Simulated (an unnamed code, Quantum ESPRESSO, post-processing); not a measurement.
# Band line-up of the GaP/AlP(110) superlattice, 5 + 5 layers, a = 5.51 Å, part 2 of 2

How do the band edges meet in the GaP/AlP(110) superlattice, 5 + 5 layers, a = 5.51 Å?

Quantum ESPRESSO 7.5; plane-wave DFT, PBE, GBRV ultrasoft pseudopotentials; geometry and cross-check by the unnamed code with PAW datasets.

So far. Step 10 (Macroscopic average of bulk AlP): In a crystal the running mean should be flat; that of average.x keeps a ripple of 0.23 eV. The line-up therefore uses an exact Fourier window on the same potential. Step 11 (Self-consistent run of the superlattice): The run needed 23 iterations to bring the estimated error under 1e-07 Ry; the largest force on any atom, held or free, is 0.01 eV/Å.

### Step 14. Projected density of states

projwfc.x splits the states by atom and orbital; the spilling says how much the atomic basis misses.

The input, pdos.in:

```
&projwfc
  prefix = 'ab'
  outdir = './out'
  filpdos = 'pdos'
  Emin = 3.987
  Emax = 10.987
  DeltaE = 0.05
  ngauss = 0
  degauss = 0.006
/
```

Started as:

```
$ OMP_NUM_THREADS=1 mpirun -n 8 projwfc.x -in pdos.in > pdos.out
```

Numbers from this step:

* spilling of the projection: 0.0029

Gaussian width 0.006 Ry; cut where the computed bands begin to run out. The density of states by energy, zero at the Fermi level; read off at these points:

| energy (eV) | density of states (states/eV a cell) |
| --- | --- |
| -3.00 | 13.8 |
| -2.85 | 14.7 |
| -2.70 | 14.4 |
| -2.55 | 17.6 |
| -2.45 | 21.4 |
| -2.40 | 17.9 |
| -2.30 | 11.8 |
| -2.15 | 11.9 |
| -2.00 | 13.7 |
| -1.90 | 16.5 |
| -1.85 | 14.1 |
| -1.70 | 9.92 |
| -1.55 | 7.75 |
| -1.40 | 3.95 |
| -1.25 | 4.37 |
| -1.10 | 2.9 |
| -1.00 | 1.56 |
| -0.85 | 0.464 |
| -0.70 | 0.0332 |
| -0.55 | 0 |
| -0.40 | 0 |
| -0.25 | 0 |
| -0.10 | 0 |
| 0.00 | 0 |
| 0.05 | 0 |
| 0.20 | 0 |
| 0.35 | 0 |
| 0.45 | 9.2e-4 |
| 0.60 | 0.241 |
| 0.75 | 1.46 |
| 0.90 | 1.61 |
| 1.05 | 3.68 |
| 1.20 | 5.48 |
| 1.35 | 5.89 |
| 1.50 | 8.84 |
| 1.65 | 9.31 |
| 1.75 | 10.6 |
| 1.90 | 14.9 |
| 2.05 | 15.8 |
| 2.20 | 12.8 |
| 2.35 | 16.8 |

Projected DOS an atom over height of the atomic layer and energy from the Fermi level. Columns are the atomic layers from the bottom up.

Values in states/eV, 22 rows by 10 columns, each cell a mean:
```
0.64 0.66 0.61 0.66 0.64 0.66 0.60 0.64 0.60 0.66
0.70 0.72 0.73 0.72 0.70 0.56 0.54 0.58 0.54 0.56
0.61 0.65 0.64 0.65 0.61 0.45 0.38 0.35 0.38 0.45
0.41 0.43 0.41 0.43 0.41 0.31 0.29 0.28 0.29 0.31
0.31 0.29 0.28 0.29 0.31 0.22 0.22 0.20 0.22 0.22
0.15 0.11 0.13 0.11 0.15 0.14 0.16 0.16 0.16 0.14
0.05 0.03 0.03 0.03 0.05 0.07 0.09 0.10 0.09 0.07
0.00 0.00 0.00 0.00 0.00 0.01 0.01 0.01 0.01 0.01
0.00 0.00 0.00 0.00 0.00 0.00 0.00 0.00 0.00 0.00
0.00 0.00 0.00 0.00 0.00 0.00 0.00 0.00 0.00 0.00
0.00 0.00 0.00 0.00 0.00 0.00 0.00 0.00 0.00 0.00
0.00 0.00 0.00 0.00 0.00 0.00 0.00 0.00 0.00 0.00
0.00 0.01 0.01 0.01 0.00 0.00 0.00 0.00 0.00 0.00
0.07 0.08 0.09 0.08 0.07 0.04 0.03 0.03 0.03 0.04
0.23 0.26 0.26 0.26 0.23 0.15 0.11 0.10 0.11 0.15
0.28 0.28 0.30 0.28 0.28 0.24 0.22 0.22 0.22 0.24
0.51 0.51 0.50 0.51 0.51 0.45 0.43 0.43 0.43 0.45
0.75 0.75 0.75 0.75 0.75 0.68 0.68 0.69 0.68 0.68
0.56 0.51 0.51 0.51 0.56 0.58 0.62 0.62 0.62 0.58
0.89 0.86 0.85 0.86 0.89 0.86 0.88 0.89 0.88 0.86
0.68 0.65 0.63 0.65 0.68 0.75 0.80 0.81 0.80 0.75
0.68 0.65 0.66 0.65 0.68 0.69 0.71 0.71 0.71 0.69
```
Columns: height of the atomic layer (Å) from 0.00292 to 17.5; rows upwards: energy from the Fermi level (eV) from -3.00 to 2.35.

Löwdin valence electrons by atom:

| atom | Löwdin valence electrons (e) |
| --- | --- |
| Ga1 | 18.9 |
| P2 | 5.1 |
| Ga3 | 18.9 |
| P4 | 5.1 |
| Ga5 | 18.9 |
| P6 | 5.1 |
| Ga7 | 18.9 |
| P8 | 5.1 |
| Ga9 | 18.9 |
| P10 | 5.1 |
| Al11 | 2.6 |
| P12 | 5.3 |
| Al13 | 2.6 |
| P14 | 5.3 |
| Al15 | 2.6 |
| P16 | 5.3 |
| Al17 | 2.6 |
| P18 | 5.3 |
| Al19 | 2.6 |
| P20 | 5.3 |

The atomic orbitals miss 0.3 % of the occupied states; for empty states the projections can miss much more.

### Step 15. The line-up

Each edge is taken over its own crystal's mean potential and then placed on the mean potential of those layers in the superlattice:

| crystal | valence top − mean (eV) | conduction bottom − mean (eV) | mean in the superlattice (eV) |
| --- | --- | --- | --- |
| GaP | 4.301 | 5.858 | 1.950 |
| AlP | 3.665 | 5.300 | 2.131 |

Valence offset = (3.665 + 2.131) − (4.301 + 1.950) = -0.456 eV; conduction offset = -0.378 eV.

### Step 16. Cross-check with the unnamed code of bulk GaP

A second code with its own PAW datasets, on the same atoms.

Level of this step: plane-wave DFT, PBE, unnamed-code PAW (unnamed code).

The input, input.yaml:

```yaml
crystal:
  lattice:
    - [5.51, 0.0, 0.0]
    - [0.0, 3.8961583643, 0.0]
    - [0.0, 0.0, 3.8961583643]
  atoms:
    - { symbol: Ga, position: [0.0, 0.0, 0.0] }
    - { symbol: P, position: [0.25, 0.5, 0.0] }
    - { symbol: Ga, position: [0.5, 0.5, 0.5] }
    - { symbol: P, position: [0.75, 0.0, 0.5] }
kpoints:
  mp_grid: { grid: [6, 8, 8] }
hamiltonian:
  xc: pbe
scf:
  occupations: { method: fermi_dirac, width: 0.02 }
  convergence: { dr2_threshold: 1.0e-08 }
output:
  eigenvalues: true
checkpoint:
  write: az.a.run
  compress: false
  write_wavefunctions: false
```

Started as:

```
$ dft run input.yaml --threads 8 --pin off --max-ram 16384MiB --backend cpu --events-out ev --progress --plain --runs-dir out
```

Run time: 1.8 s. Hardware: 8 threads; peak memory 0.4 GiB; 9.9 s of CPU time.

This step gave:

```
free energy         : -9079.1179 eV
Fermi energy        : 7.461 eV
gap by band count   : 1.561 eV
symmetry operations : 16
```

### Step 17. The same in the unnamed code of bulk AlP

input.yaml, the sections that differ from step 16:

```yaml
crystal:
  lattice:
    - [5.51, 0.0, 0.0]
    - [0.0, 3.8961583643, 0.0]
    - [0.0, 0.0, 3.8961583643]
  atoms:
    - { symbol: Al, position: [0.0, 0.0, 0.0] }
    - { symbol: P, position: [0.25, 0.5, 0.0] }
    - { symbol: Al, position: [0.5, 0.5, 0.5] }
    - { symbol: P, position: [0.75, 0.0, 0.5] }
checkpoint:
  write: az.b.run
  compress: false
  write_wavefunctions: false
# kpoints, hamiltonian, scf, output: as in step 16
```

Wall time 0.89 s (8 threads); peak memory 0.44 GiB.

This step gave:

- free energy: -2588.8878 eV
- Fermi energy: 5.605 eV
- gap by band count: 1.635 eV

### Step 18. Offsets by the unnamed code's align-bands

Level of this step: band offsets by dft align-bands; plane-wave DFT, PBE, unnamed-code PAW (unnamed code).

The input, align.yaml:

```yaml
offset:
  left:
    bulk: { run: az.a.run }
    window: [1.948079182169, 5.844237546507]
    period: 3.896158364338
  right:
    bulk: { run: az.b.run }
    window: [11.68847509301, 15.58463345735]
    period: 3.896158364338
  interface: { run: relax.run, axis: 3 }
```

Started as:

```
$ dft align-bands align.yaml -- --threads 8 --pin off
```

Elapsed: 8.4 s, on 8 threads.

This step gave:

| Quantity | Value |
| --- | --- |
| valence offset | -0.4691 eV |
| conduction offset | -0.3954 eV |
| step of the mean potential | 0.2165 eV |
| first crystal's valence top on the superlattice's zero | 5.964 eV |
| first crystal's conduction bottom on that zero | 7.525 eV |
| second crystal's valence top on the superlattice's zero | 5.495 eV |
| second crystal's conduction bottom on that zero | 7.129 eV |

The step of the mean potential differs from pw.x's, since each set of potentials has its own local parts; only the offsets compare.

### Step 19. All levels side by side

All levels:

| level | valence offset (eV) | conduction offset (eV) | CPU time (s) |
| --- | --- | --- | --- |
| QE PBE GBRV ultrasoft | -0.4559 | -0.3776 | – |
| unnamed-code PBE PAW (time with the relaxation) | -0.4691 | -0.3954 | 303.2 |

The times are CPU seconds on a shared host, for the superlattice and both crystals; the unnamed code's time holds its run of the superlattice.

### Step 20. Self-consistent run of bulk AlP, with degauss = 0.05 and diagonalization = cg

A sensitivity test on the input.

Level of this step: plane-wave DFT, PBE, GBRV ultrasoft pseudopotentials (Quantum ESPRESSO 7.5).

The input, b.w0.in:

```
&control
  prefix = 'b.w0'
  outdir = './out'
  pseudo_dir = './pseudo'
  calculation = 'scf'
  tprnfor = .true.
/
&system
  ibrav = 0
  nat = 4
  ntyp = 2
  ecutwfc = 40
  ecutrho = 200
  occupations = 'smearing'
  smearing = 'fd'
  degauss = 0.05
/
&electrons
  conv_thr = 1e-07
  mixing_beta = 0.5
  electron_maxstep = 120
  diagonalization = 'cg'
/
ATOMIC_SPECIES
  Al  26.9815  al_pbe_v1.uspp.F.UPF
  P   30.9738  p_pbe_v1.5.uspp.F.UPF
CELL_PARAMETERS angstrom
  5.51000000000000 0.00000000000000 0.00000000000000
  0.00000000000000 3.89615836433788 0.00000000000000
  0.00000000000000 0.00000000000000 3.89615836433788
ATOMIC_POSITIONS crystal
  Al  0.000000000000 0.000000000000 0.000000000000
  P   0.250000000000 0.500000000000 0.000000000000
  Al  0.500000000000 0.500000000000 0.500000000000
  P   0.750000000000 0.000000000000 0.500000000000
K_POINTS automatic
  6 8 8 0 0 0
```

Started as:

```
$ OMP_NUM_THREADS=1 mpirun -n 8 pw.x -nk 8 -in b.w0.in > b.w0.out
```

The changed values were drawn from a wide range, not chosen for quality; the comparison shows what they did here together.

Beside the run it was changed from:

| quantity | this run | unchanged run | difference |
| --- | --- | --- | --- |
| free energy (eV) | -607.6239 | -607.2990 | -0.32 |
| SCF iterations | 11 | 7 |  |

The free energy moves by -81 meV an atom.

The free energy holds the smearing's entropy term, so it moves with degauss by construction.

### Step 21. Outcome

```
valence top of AlP less that of GaP       : -0.46 eV
conduction bottom of AlP less that of GaP : -0.38 eV
gap of bulk GaP along the path            : 1.56 eV
gap of bulk AlP along the path            : 1.63 eV
the valence offset by unnamed             : -0.47 eV
```

**Reading.** The valence top of AlP lies 0.46 eV below that of GaP, and its conduction bottom 0.38 eV below (PBE, GBRV ultrasoft). At this level the alignment is staggered (type II). The conduction bottom lies at Γ in GaP and at X in AlP, so the conduction offset joins unlike valleys. In GaP the L valley lies 0.02 eV and X valley lies 0.17 eV higher, near enough that the order hangs on level and lattice constant (real GaP has its minimum near X). Inside the layers the relaxed spacings stay within 0.0 % of the cubic value on average; single spacings, most at the interfaces, stray further. The thickness of the layers was not varied. Quantum ESPRESSO and the unnamed code give -0.46 and -0.47 eV for the valence offset, which agree. Both crystals are held cubic at a = 5.51 Å, a typed value between or near their lattice constants, which no run here tested; a real film grown on one of them would be clamped in the plane and relax along the normal. Semilocal gaps are too small and can put the valleys in the wrong order, which spoils the conduction offset more than the valence offset. Spin-orbit coupling is left out; depending on the atoms that carry the levels of interest, it can split and shift them by some tens of meV.

Comparison with the measured values:

| quantity | measured | PBE, GBRV ultrasoft |
| --- | --- | --- |
| valence-band offset (valence top of GaP over that of AlP) (eV) | 0.55 | 0.46 (-0.09 eV) |

Measured values from arxiv:1007.2635 (2010).

**Verdict.** The valence-band offset is off by -0.09 eV: good agreement. The grades are ours: good and fair within 20 and 40 % for the valence-band offset. Zero-point motion and thermal motion are not in the computed valence-band offset.

[Logs are printed without paths, hosts, clocks, repeated set-up lines and the standing remarks that a program may print on its own settings, such as how far it seeks lower states.]

[Hosts, paths, dates, database ids (printed as entryN), source tags and the programs' standing remarks are cut or masked in the printed files.]

[Maps of the electrostatic potential energy from the unnamed code leave out the sawtooth potential of an applied field or a dipole correction, so their vacuum need not be flat; planar profiles and work functions include it.]
